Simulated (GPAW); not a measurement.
# Mg₂NCl: the basis-set limit of the G₀W₀ gap from two screening cutoffs

A G₀W₀ calculation sums over empty states, and its cost climbs steeply with their number. If two affordable runs fix the limit of an infinite basis, the large run can be saved. The test here is Mg₂NCl in its rhombohedral R-3m structure. What gap does the $E^{-3/2}$ law give from two widely spaced cutoffs, and does it agree with the program's own extrapolation from three closely spaced ones?

The position of the valence edge is wanted too, since band alignment at a contact depends on it.

| quantity | symbol | value | unit | origin |
| --- | --- | --- | --- | --- |
| origin of the cell | $\text{cell}$ | relaxed in the database | – | structure |
| k-point mesh of the calculation | $\mathbf{k}$ | 4×4×4 | – | setting of the run |
| band edges on the mesh: valence top, conduction bottom (fractional k); the true edges may lie off the mesh | $\mathbf{k}_v, \mathbf{k}_c$ | (0, 0, 0), (0, 0, 0) | – | computed [1] |
| Kohn-Sham gap on the mesh | $E_g^{KS}$ | 2.164 | eV | computed [1] |
| bands, run 1 | $N_1$ | 43 | – | setting of the run |
| screening cutoff, run 1 | $E^\chi_1$ | 48.0 | eV | setting of the run |
| quasiparticle gap on the mesh, run 1 | $E_{g,1}$ | 3.259 | eV | computed [1] |
| shift of the valence top, run 1 | $\Delta_{v,1}$ | 0.142 | eV | computed [1] |
| bands, run 2 | $N_2$ | 122 | – | setting of the run |
| screening cutoff, run 2 | $E^\chi_2$ | 96.0 | eV | setting of the run |
| quasiparticle gap on the mesh, run 2 | $E_{g,2}$ | 3.441 | eV | computed [1] |
| shift of the valence top, run 2 | $\Delta_{v,2}$ | −0.358 | eV | computed [1] |
| screening cutoff, run 3 | $E^\chi_3$ | 160 | eV | setting of the run |

[1] Computed: GPAW 26.7.0, G0W0 on LDA, plane waves, PAW.

## A student's solution (contains a mistake)

The error of the gap falls as the screening cutoff to the power $-3/2$. Between the runs this variable changes by

$$\delta x = (48.0\ \text{eV})^{-3/2} - (96.0\ \text{eV})^{-3/2} = 0.001944\ \text{eV}^{-3/2}.$$

The coefficient is

$$b = \frac{E_{g,1}-E_{g,2}}{\delta x} = \frac{(3.259-3.441)\ \text{eV}}{0.001944\ \text{eV}^{-3/2}} = -93.6\ \text{eV}^{5/2},$$

and the limit of the gap is

$$E_{g,\infty} = E_{g,2} - b\,(E^\chi_2)^{-3/2} = 3.441\ \text{eV} + 93.6\times 96.0^{-3/2}\ \text{eV} = 3.541\ \text{eV}.$$

For the valence edge I take the larger run as converged, so $\Delta_{v,\infty} = -0.358$ eV.

## A slow tail does not end at the larger run

*Tutor's comments.* The gap is worked correctly. The last line is wrong, because the valence edge obeys the same slow law as the gap.

The two runs themselves give the warning: the valence shift differs between them by 0.500 eV. Doubling the cutoff reduces the error only by $2^{3/2}\approx 2.8$, so what remains after the second run is more than half of that difference.

The slip also spoils the conduction edge. An extrapolated gap set on top of an unconverged valence edge puts the conduction edge too high by the whole error of the valence edge.

## Where the power $-3/2$ comes from

High empty states are nearly free-electron-like. In a cell of volume $V$, the number of bands up to energy $E$ is

$$N \simeq \frac{V}{6\pi^2}\left(\frac{2mE}{\hbar^2}\right)^{3/2}.$$

The runs respect this: $122/43 = 2.84$, close to $2^{3/2}$.

The slow part of the self-energy is the Coulomb hole, which in the static limit is half the screened part $W^p = W - v$ taken at the electron's own position. At large wavenumber $G$ the electrons respond as if free, with local density $n$ and static response $\chi \simeq -4mn/\hbar^2G^2$. Hence

$$W^p(G) \simeq v^2\chi = -\left(\frac{e^2}{\varepsilon_0 G^2}\right)^2\frac{4mn}{\hbar^2G^2} \propto -\frac{n}{G^6}.$$

Beyond the static limit a second factor of one half enters. The empty state that takes up the recoil costs $\hbar^2G^2/2m$, as much as the density fluctuation itself. The terms missing above a sharp cutoff $G_c$ are then

$$\delta\Sigma = \frac14\int_{G>G_c}\frac{d^3G}{(2\pi)^3}\,W^p(G) = -\frac{m e^4 n}{6\pi^2\varepsilon_0^2\hbar^2}\,\frac{1}{G_c^{3}}.$$

With $E^\chi = \hbar^2G_c^2/2m$ this falls as $(E^\chi)^{-3/2}$, or as $1/N$ when bands and cutoff rise together. Raising only one of them leads to a false plateau. Ending the band sum at the same energy also trims $\chi$ near the edge, which alters the prefactor but not the power, so the coefficient is fitted:

$$\Delta_v(E^\chi) = \Delta_{v,\infty} + b_v\,(E^\chi)^{-3/2}.$$

The missing terms are negative, so a truncated run puts each level too high and $b_v$ is positive. The coefficient grows with the density that the state samples. The two band edges sample different densities, and their errors therefore cancel only in part in the gap.

## The valence edge, carried to its limit

The coefficient for the valence edge is

$$b_v = \frac{\Delta_{v,1}-\Delta_{v,2}}{\delta x} = \frac{(0.142+0.358)\ \text{eV}}{0.001944\ \text{eV}^{-3/2}} = 257\ \text{eV}^{5/2},$$

and the limit is

$$\Delta_{v,\infty} = \Delta_{v,2} - b_v\,(E^\chi_2)^{-3/2} = -0.358\ \text{eV} - 257\times96.0^{-3/2}\ \text{eV} = -0.631\ \text{eV}.$$

Measured against this two-run limit, the student's value is too high by 0.273 eV.

The gap drifts less:

$$\left|\frac{b}{b_v}\right| = \frac{93.6}{257} = 0.36.$$

Between these two runs, about a third of the valence edge's drift is left in the gap; the conduction edge moves down with the rest. The predicted change of the gap from the second run to the limit is

$$\delta = E_{g,\infty}-E_{g,2} = (3.541-3.441)\ \text{eV} = 0.10\ \text{eV}.$$

## Two distant runs against three close ones

| quantity | by hand | reference | unit | hand value less reference |
| --- | --- | --- | --- | --- |
| gap, against the program's extrapolated value | 3.541 | 3.704 (a) | eV | −0.16 |
| change from run 2 | 0.10 | 0.26 (a) | eV | −0.160 |

(a) Full calculation, as in [1].

The reference is a computed value from the same method. It rests on the same law, fitted to three cutoffs near the largest one, 160 eV. The two routes do not reach the same limit: the two-run gap is 0.16 eV too low. Both rows of the table show this one miss. The law had the right direction but gave less than half of the remaining rise.

The full calculation shows the cause: the 48 eV run lies short of the asymptotic range, while the 96 eV run already falls close to the line through the larger cutoffs. The stretch between the two runs therefore contributes less than the tail law assigns to it, the fitted coefficient comes out too small, and so does the predicted rise.

As to size, the limit moves by about half of any error in the first run's gap, in the opposite direction. That gap lies some 0.3 eV above the line through the larger cutoffs, which is enough to account for the miss.

Three neighbouring cutoffs give a short base for a long extrapolation, which magnifies any irregularity among them. Here they lie closely on a line that also passes near the 96 eV run, so this plays little part in the miss.

The valence edge misses in the same way. The full calculation puts its limit roughly 0.3 eV below the two-run value, so that value too shows the direction but not the final position.

For this compound, then, the law gives 3.54 eV from the two runs, against 3.70 eV from the program. The pair is good enough to show which way the gap will move, but not to fix it to a tenth of an electronvolt. Either limit belongs to these PAW potentials and this k-point mesh, on which both band edges fall at the zone centre.

## The next calculation

The 48 eV run should be replaced by one at 160 eV, with the bands raised in step, and paired with the run at 96 eV. Both points then lie in the tail and still keep a wide base. The full calculation shows that such a pair brings the limit of the gap to within a few hundredths of an electronvolt of the program's value. For this compound, then, the large run cannot be saved by a cheap one at 48 eV.

Measured cost of this study's runs, whether or not they are used above (GPAW, LDA, Mg2NCl, 4 atoms, cutoff 600 eV), all on 4 MPI ranks of Arm Neoverse V1, shared host:

| run | k-mesh | bands | screening cutoff | frequencies | wall time |
| --- | --- | --- | --- | --- | --- |
| SCF | 8×8×8 | – | – | – | 45 s |
| states at fixed density | 4×4×4 | 273 | – | – | 54 s |
| G0W0 | 4×4×4 | 43 | 48 eV | plasmon pole | 59 s |
| G0W0 | 4×4×4 | 122 | 96 eV | plasmon pole | 3.2 min |
| G0W0 | 4×4×4 | – | 160 eV | plasmon pole | 10 min |

Each time is that of one step. Some steps read the files of earlier runs, which need not all be listed here.

[Starting structures of one or more of these runs were taken from the Materials Project.]
